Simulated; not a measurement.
# Quasiparticle gap of FeSi (Fersilicite), part 2 of 2

How far does one-shot GW move the r2SCAN gap of FeSi (Fersilicite)?

r2SCAN, then G0W0 on it, plane waves, PAW. Known limits of the many-body steps: finite bands, screening cutoff and k mesh; no spin-orbit coupling in G0W0; no spin polarisation; large ε∞ on the G0W0 mesh.

So far. Step 2 (Bands along the symmetry lines): Over mesh and path the gap is 0.340 eV, from k = (0.000, 0.000, 0.333) to k = (0.000, 0.400, 0.000). The least direct gap found is 0.354 eV, at k = (0.000, 0.400, 0.000).

The database entry behind the starting cell differs from later determinations by our own check (about 0.5 % short), so it need not match the best structure at ambient conditions.

In doubt: one-shot GW on d or f shells is unsure (step 3), so the values of those runs are not to be relied on; masses and optical values from hybrid runs of this build are listed as unsure (in some of the runs), which bears on the screening that GW takes from such a start.

### Step 3. G0W0 on the 4×4×4 mesh

G0W0 replaces the xc potential by a self-energy built once from the orbitals of the start. Levels are corrected in the window of bands that the input names, at points of the mesh.

This step: G0W0 on r2SCAN, plane waves, PAW.

The input, input.yaml:

```yaml
crystal:
  lattice:
    - [4.467, 0.0, 0.0]
    - [0.0, 4.467, 0.0]
    - [0.0, 0.0, 4.467]
  atoms:
    - { symbol: Fe, position: [0.1346997115, 0.1346997115, 0.1346997115] }
    - { symbol: Fe, position: [0.3653002885, 0.8653002885, 0.6346997115] }
    - { symbol: Fe, position: [0.6346997115, 0.3653002885, 0.8653002885] }
    - { symbol: Fe, position: [0.8653002885, 0.6346997115, 0.3653002885] }
    - { symbol: Si, position: [0.8402905842, 0.8402905842, 0.8402905842] }
    - { symbol: Si, position: [0.6597094158, 0.1597094158, 0.3402905842] }
    - { symbol: Si, position: [0.3402905842, 0.6597094158, 0.1597094158] }
    - { symbol: Si, position: [0.1597094158, 0.3402905842, 0.6597094158] }
kpoints:
  mp_grid: { grid: [4, 4, 4] }
hamiltonian:
  xc: r2scan
scf:
  occupations: { method: fixed }
gw:
  n_empty_bands: 705
  ecut_chi: 230.0
  qp_bands: [v2, c2]
  qp_kpoints: band_edges
  screening: { model: contour_deformation }
```

On the command line:

```console
$ dft run input.yaml --threads 3 --pin off --max-ram 92160MiB --backend cuda --events-out ev --progress --plain --runs-dir out --devices 1 --max-vram 13GiB  # rebuilt from the run's record
```

Numbers of over 12 decimals in the logs are rounded to 6 here.

Log:

```text
GPUs: using 1 of 1 available (devices: 1).
[...]
GPU FFT provider: cuFFT
GPU libraries: cuBLAS 13.8.2, cuFFT 12.4.0, cuSOLVER 12.3.4
Crystal: 8 atoms, lattice volume = 89.135 Å³
Basis set: ecut = 500 eV, 2301 PW (Γ), exchange–correlation on 144×144×144 points (64 copies of the dense FFT grid, shifted against one another)
Bands: 48, of which v1, the nominal top of the filled ones, is band 40 counted from 1 (39 counted from 0)
Symmetry: 12 space group operations
[...]
k-points: 11 of 64 (time reversal used)
[...]
GPU buffer pool allocated for 46656 grid points (all kernels)
[...]
SCF iter   1: F=—  HF=-20501.611666 eV  |F-HF|=—  |Δ(HF+E_count)|=         —  Δρ=1.76e-2  dr2=9.36e-2  dr2_τ=3.13e-1  ethr=1.77e-3  ⟨swp⟩=4.9  Hψ=1756  notcnv=0  defer=63
[...]
SCF iter   9: F=-20501.909431 eV  HF=-20501.909431 eV  |F-HF|=4.17e-9  |Δ(HF+E_count)|=   5.42e-8  Δρ=5.83e-6  dr2=2.47e-8  dr2_τ=8.23e-10  ethr=1.25e-10  ⟨swp⟩=9.7  Hψ=1977  notcnv=0
SCF 1 converged in 9 iterations: F = -20501.909431 eV  dr2 = 2.47e-8
[...]
NSCF: frozen V_eff on 11 k-points
the band table was solved once the SCF had ended and its energy, with any forces and stress, was formed, with the checks that follow a solve (2122 applications of the Hamiltonian). They found nothing against the state; the energy, forces and stress were not computed again (output.eigenvalues in the input reference)
[...]
G₀W₀ screening: q 1/11
[... further progress lines ...]
SCF converged after 9 iterations
Free energy (F): -20501.909431 eV
[...]
Internal energy: -20501.909431 eV  (E = F + TS)
E sigma→0 (E₀):  -20501.909431 eV
Fermi energy:    16.268750 eV
[...]
--- Band table (eV; the first three rows and the last of 11) ---
  k-point 0: bands = [... 36 lower, 15.9217, 15.9217, 16.1800, 16.1800, 17.1051, 17.1051, 17.1051, 19.4842, ... 4 higher]
  k-point 1: bands = [... 36 lower, 15.7418, 16.0553, 16.1737, 16.2687, 16.7229, 16.9635, 17.8295, 18.7286, ... 4 higher]
  k-point 2: bands = [... 36 lower, 15.8280, 15.8280, 16.2324, 16.2324, 16.6672, 16.6672, 18.1736, 18.1736, ... 4 higher]
  k-point 10: bands = [... 36 lower, 15.5388, 15.5388, 15.5388, 15.5388, 16.9996, 16.9996, 16.9996, 16.9996, ... 4 higher]
--- G₀W₀: contour deformation, 9 samples at zero and on the imaginary axis and 1 off it, 64 q-points, 705 empty bands' worth ---
  eigenvalues of the whole cell's RPA ε∞ on this k-mesh (on a slab, of 1 + 4πα/V) = 30.0300, 30.0300, 30.0300; static W/v taken at q = 0 is 0.033300
  bands read: the sum over 745 bands ends inside a degenerate multiplet in 8 slots, whose members it reads at an even weight; the widest, k=10: bands 745 to 748 (counted from 1) at 1/4 each
  gw.qp_kpoints: band_edges: 11 of 11 stored k-points solved, in 1 pass; an edge of the gap read off the rows below is read off those points alone
    ik  band        ε_KS         Σx   Σc(E_QP)       V_xc       Z   E_QP_lin       E_QP  E_QP is
     0    39     16.1800   -34.9690     4.6786   -31.0871  0.6307    16.9533    16.9767  root
     0    40     16.1800   -34.9690     4.6786   -31.0871  0.6307    16.9533    16.9767  root
     0    41     17.1051   -25.5268    -4.0338   -30.2580  0.6302    17.7818    17.8024  root
     0    42     17.1051   -25.5268    -4.0338   -30.2580  0.6302    17.7818    17.8024  root
     1    39     16.1737   -34.4727     4.5166   -30.7345  0.6338    16.9295    16.9520  root
     1    40     16.2687   -30.2622     2.8235   -28.0581  0.6618    16.8771    16.8882  root
     1    41     16.7229   -25.9734    -3.6304   -30.3140  0.6375    17.4427    17.4331  root
     1    42     16.9635   -25.1750    -4.3004   -30.1537  0.6275    17.6309    17.6417  root
     2    39     16.2324   -32.5834     3.8499   -29.4379  0.6493    16.9206    16.9368  root
     2    40     16.2324   -32.5834     3.8499   -29.4379  0.6493    16.9206    16.9368  root
     2    41     16.6672   -25.5591    -4.0966   -30.3537  0.6369    17.3778    17.3651  root
     2    42     16.6672   -25.5591    -4.0966   -30.3537  0.6369    17.3778    17.3651  root
     3    39     16.0672   -34.2624     4.4931   -30.5454  0.6291    16.8163    16.8433  root
     3    40     16.2046   -31.0224     3.2876   -28.3790  0.6550    16.8347    16.8488  root
     3    41     16.6317   -26.2203    -3.8474   -30.7908  0.6352    17.3678    17.3547  root
     3    42     17.0146   -24.8622    -4.3963   -29.9144  0.6239    17.6536    17.6705  root
     4    39     16.0492   -32.7793     4.0058   -29.4967  0.6369    16.7483    16.7724  root
     4    40     16.0492   -32.7793     4.0058   -29.4967  0.6369    16.7483    16.7724  root
     4    41     16.8297   -25.2826    -4.1299   -30.0850  0.6317    17.5055    17.5022  root
     4    42     16.8297   -25.2826    -4.1299   -30.0850  0.6317    17.5055    17.5022  root
     5    39     16.0355   -32.9796     4.0176   -29.6910  0.6343    16.7396    16.7645  root
     5    40     16.0355   -32.9796     4.0176   -29.6910  0.6343    16.7396    16.7645  root
     5    41     16.7847   -25.5849    -4.0769   -30.3510  0.6335    17.4816    17.4739  root
     5    42     16.7847   -25.5849    -4.0769   -30.3510  0.6335    17.4816    17.4739  root
     6    39     15.8656   -33.6773     4.4581   -29.9850  0.6160    16.5940    16.6315  root
     6    40     15.8656   -33.6773     4.4581   -29.9850  0.6160    16.5940    16.6315  root
     6    41     17.0753   -24.2648    -4.0200   -28.9082  0.6244    17.6715    17.6987  root
     6    42     17.0753   -24.2648    -4.0200   -28.9082  0.6244    17.6715    17.6987  root
     7    39     15.7879   -31.0007     3.6670   -27.9941  0.6291    16.4201    16.4484  root
     7    40     16.0874   -31.5412     3.2976   -28.9123  0.6444    16.7385    16.7560  root
     7    41     16.6601   -26.6109    -3.7175   -31.0556  0.6329    17.4004    17.3874  root
     7    42     17.0404   -24.4731    -4.4547   -29.5572  0.6231    17.6507    17.6698  root
     8    39     15.9086   -32.2955     3.7942   -29.2069  0.6296    16.5870    16.6143  root
     8    40     15.9086   -32.2955     3.7942   -29.2069  0.6296    16.5870    16.6143  root
     8    41     16.8266   -25.5336    -4.1447   -30.3574  0.6315    17.5107    17.5056  root
     8    42     16.8266   -25.5336    -4.1447   -30.3574  0.6315    17.5107    17.5056  root
     9    39     15.7855   -32.9032     4.1080   -29.5301  0.6168    16.4852    16.5205  root
     9    40     15.7855   -32.9032     4.1080   -29.5301  0.6168    16.4852    16.5205  root
     9    41     16.9216   -25.2622    -4.1393   -30.0638  0.6288    17.5797    17.5839  root
     9    42     16.9216   -25.2622    -4.1393   -30.0638  0.6288    17.5797    17.5839  root
    10    39     15.5388   -31.6910     3.7907   -28.5809  0.6077    16.1852    16.2194  root
    10    40     15.5388   -31.6910     3.7907   -28.5809  0.6077    16.1852    16.2194  root
    10    41     16.9996   -25.0801    -4.3799   -30.1160  0.6271    17.6441    17.6556  root
    10    42     16.9996   -25.0801    -4.3799   -30.1160  0.6271    17.6441    17.6556  root
```

Elapsed: 1.7 min, on 1 × NVIDIA H100 80GB HBM3 (shared by 6 runs) with 3 threads of AMD EPYC 7R13 (Zen 3), shared host; peak memory 2.6 GiB.

This step gave:

| Quantity | Value |
| --- | --- |
| bands summed | 745 |
| RPA ε∞ on this mesh (eigenvalues) | 30.03, 30.03, 30.03 |
| plane waves in the screening matrix | 739 |
| q-points in the mesh | 64 |
| G0W0 gap over the corrected points | 0.3781 eV |
| k of the valence top | 0, 0, 0 |
| k of the conduction bottom | 0, 0.25, 0.25 |
| starting gap on the mesh | 0.3629 eV |
| Z at the valence top | 0.6307 |
| Z at the conduction bottom | 0.6352 |
| least direct G0W0 gap over the corrected points | 0.4283 eV |

Over all 11 irreducible mesh points the G0W0 gap is 0.378 eV, from k = Γ to k = (0.000, 0.250, 0.250). The r2SCAN gap of this run on the mesh is 0.363 eV. Other states bound it: the two that bound the G0W0 gap lie 0.452 eV apart in r2SCAN, so state for state the correction is 0.378 − 0.452 = −0.074 eV, while gap against gap it is 0.378 − 0.363 = +0.015 eV. The start of this run differs from the step before in mesh (6×6×6 and 4×4×4).

Labels follow the order of the start: v1 is the top filled band, c1 the lowest empty one; levels that stay degenerate share a row, the window can cut a multiplet, doubted levels are not marked in this list, bands outside the window were not corrected, and the list may be a part of the corrected levels. The levels before and after the correction (eV, zero at the valence-band top of each column):

```csv
,conduction bottom,valence top
Kohn-Sham,0.36,0.00
G0W0,0.38,0.00
```

```csv
,level,occupation,energy (eV)
Kohn-Sham,Γ v2-v1,2,-0.089
Kohn-Sham,Γ c1-c2,0,0.836
Kohn-Sham,(0 0.25 0.25) v2,2,-0.202
Kohn-Sham,(0 0.25 0.25) v1,2,-0.064
Kohn-Sham,(0 0.25 0.25) c1,0,0.363
Kohn-Sham,(0 0.25 0.25) c2,0,0.746
G0W0,Γ v2-v1,2,0.000
G0W0,Γ c1-c2,0,0.826
G0W0,(0 0.25 0.25) v2,2,-0.133
G0W0,(0 0.25 0.25) v1,2,-0.128
G0W0,(0 0.25 0.25) c1,0,0.378
G0W0,(0 0.25 0.25) c2,0,0.694
```

The parts of the quasiparticle energy for the two states that bound the G0W0 gap, in eV on the run's own scale (QP = start + Σx + Σc − Vxc, with Σc at the quasiparticle energy):

```csv
edge,k,band,start,Σx,Σc,Vxc,Z,QP
valence top,Γ,39,16.180,−34.969,4.679,−31.087,0.631,16.977
conduction bottom,"(0.000, 0.250, 0.250)",41,16.632,−26.220,−3.847,−30.791,0.635,17.355
```

### Step 4. Side by side

Each gap is the least one over the points named; times are wall times on shared hosts, not benchmarks. A G0W0 time includes the run's own self-consistent start. Rows marked * are further runs, not shown as steps, whose inputs differ from the G0W0 step on the same start in the columns given; solver thresholds can differ too.

```csv
level,mesh,"files, cutoff","bands summed, screening",points,gap (eV),valence top,conduction bottom,least direct gap (eV),time
r2SCAN,6×6×6,"soft_2 PAW, 500 eV",-,mesh and path,0.340,"(0.000, 0.000, 0.333)","(0.000, 0.400, 0.000)",0.354,13 s
G0W0@r2SCAN*,4×4×4,"soft_2 PAW, 500 eV","156, 69 eV",all 11 irreducible mesh points,0.526,Γ,"(0.000, 0.250, 0.250)",0.568,12 s
G0W0@r2SCAN*,4×4×4,"soft_2 PAW, 500 eV","368, 138 eV",all 11 irreducible mesh points,0.391,Γ,"(0.000, 0.250, 0.250)",0.444,22 s
G0W0@r2SCAN,4×4×4,"soft_2 PAW, 500 eV","745, 230 eV",all 11 irreducible mesh points,0.378,Γ,"(0.000, 0.250, 0.250)",0.428,1.7 min
G0W0@r2SCAN*,4×4×4,"soft_2 PAW, 500 eV","745, 230 eV, plasmon pole",all 11 irreducible mesh points,0.399,Γ,"(0.000, 0.250, 0.250)",0.473,99 s
```

### Step 5. What came out

```yaml
r2scan_gap_over_mesh_and_path: 0.340 eV, from k = (0.000, 0.000, 0.333) to k = (0.000, 0.400, 0.000)
g0w0_r2scan_gap_over_all_11_irreducible_mesh_points: 0.378 eV, from k = Γ to k = (0.000, 0.250, 0.250)
gw_settings: 4×4×4 mesh, 705 empty bands, screening to 230 eV
known_limits: finite bands, screening cutoff and k mesh; no spin-orbit coupling in G0W0; no spin polarisation; large ε∞ on the G0W0 mesh
```

**Reading.** Over all 11 irreducible mesh points the G0W0 gap is 0.378 eV, from k = Γ to k = (0.000, 0.250, 0.250). The r2SCAN gap of this run on the mesh is 0.363 eV. Other states bound it: the two that bound the G0W0 gap lie 0.452 eV apart in r2SCAN, so state for state the correction is 0.378 − 0.452 = −0.074 eV, while gap against gap it is 0.378 − 0.363 = +0.015 eV. The valence state moves by 16.977 − 16.180 = +0.797 eV and the conduction state by 17.355 − 16.632 = +0.723 eV, on the run's own scale; with 156 bands the edge states move by +1.148 and +1.222 eV, so the split between the edges depends on the bands and cutoff. Over mesh and path, r2SCAN puts the valence top at k = (0.000, 0.000, 0.333) and conduction bottom at k = (0.000, 0.400, 0.000), where no G0W0 correction was computed. The G0W0 gap over the whole zone is therefore not known from this run; at its settings it can only be equal to or under the 0.378 eV found, and no correction is carried over from another point. For the start itself the gap is 0.340 eV over mesh and path and 0.363 eV on the mesh of the G0W0 run, in runs that differ in mesh (6×6×6 and 4×4×4). From 156 bands and 69 eV to 745 bands and 230 eV the gap moves by 0.378 − 0.526 = −0.148 eV (rung by rung 0.526, 0.391, 0.378 eV); bands and screening cutoff rise together, so their parts are not told apart. A line in one over the bands through the two highest rungs gives 0.378 + (0.378 − 0.391) × 368 / (745 − 368) = 0.365 eV, and through the pair below 0.391 + (0.391 − 0.526) × 156 / (368 − 156) = 0.292 eV. The two differ by 0.073 eV, not under the 0.030 eV asked, so the law does not hold well over these rungs and the limit is not known. With the plasmon pole model in place of the contour deformation model and all else as in the G0W0@r2SCAN row with 745 bands, the gap differs by 0.399 − 0.378 = +0.021 eV. G0W0 on other starts in this series, not shown as steps and not all at these settings: 0.913 eV on HSE06 (4×4×4, soft_2 PAW, 745 bands, 230 eV) and 1.102 eV on PBE0 (4×4×4, soft_2 PAW, 745 bands, 230 eV). The G0W0 runs are scalar-relativistic. The runs have no spin polarisation, and the cell holds Fe; whether a magnetic state lies lower is not shown here. Where d states form a band edge, one-shot GW is known to depend on its start; the orbital character of the edges was not analysed here. The largest eigenvalue of the RPA ε∞ is large: 30 in G0W0@r2SCAN (4×4×4, 745 bands), 31 in G0W0@r2SCAN (4×4×4, 156 bands), 30 in G0W0@r2SCAN (4×4×4, 368 bands) and 30 in G0W0@r2SCAN (4×4×4, 745 bands). A perturbation-theory run of this series on r2SCAN, not shown as a step (6×6×6 (response on 216 points) mesh, soft_2 PAW), gives 31.5 (stated error 0.1). No pair of G0W0 runs that differ in the mesh alone is shown (4×4×4 is a supercell whose nearest images lie 18 Å apart), so the error from the mesh is not known here. G0W0@r2SCAN runs of this series with other atomic data on the same mesh, not shown as steps, give 0.393 eV (hard PAW, 1060 eV, 1086 bands, screening to 299 eV); where bands and cutoffs differ too, the part of the files is not isolated.

[Paths, hosts, dates, memory and timing lines, banners, echoed tables and standing remarks are left out of the program output.]

[Logs are printed without paths, hosts, clocks, repeated set-up lines and the standing remarks that a program may print on its own settings, such as how far it seeks lower states.]

[Runs of the session that timed out or met a known fault of the program may be left out.]

[Cells called generated may have been cut or substituted from an entry of the Crystallography Open Database or the Materials Project.]

[Hosts, paths, dates, database ids (printed as entryN), source tags and the programs' standing remarks are cut or masked in the printed files.]

[Where an RPA ε∞ is given, it is that of the G0W0 mesh and is not shown converged in it. Names of k-points follow the symmetry that the program found, which can be lower than the space group named. Band edges on a path are those of the sampled points; other points can move an edge, and change direct to indirect where valleys lie close.]

[Hybrid gaps are those of their k-mesh and are not shown converged in it.]
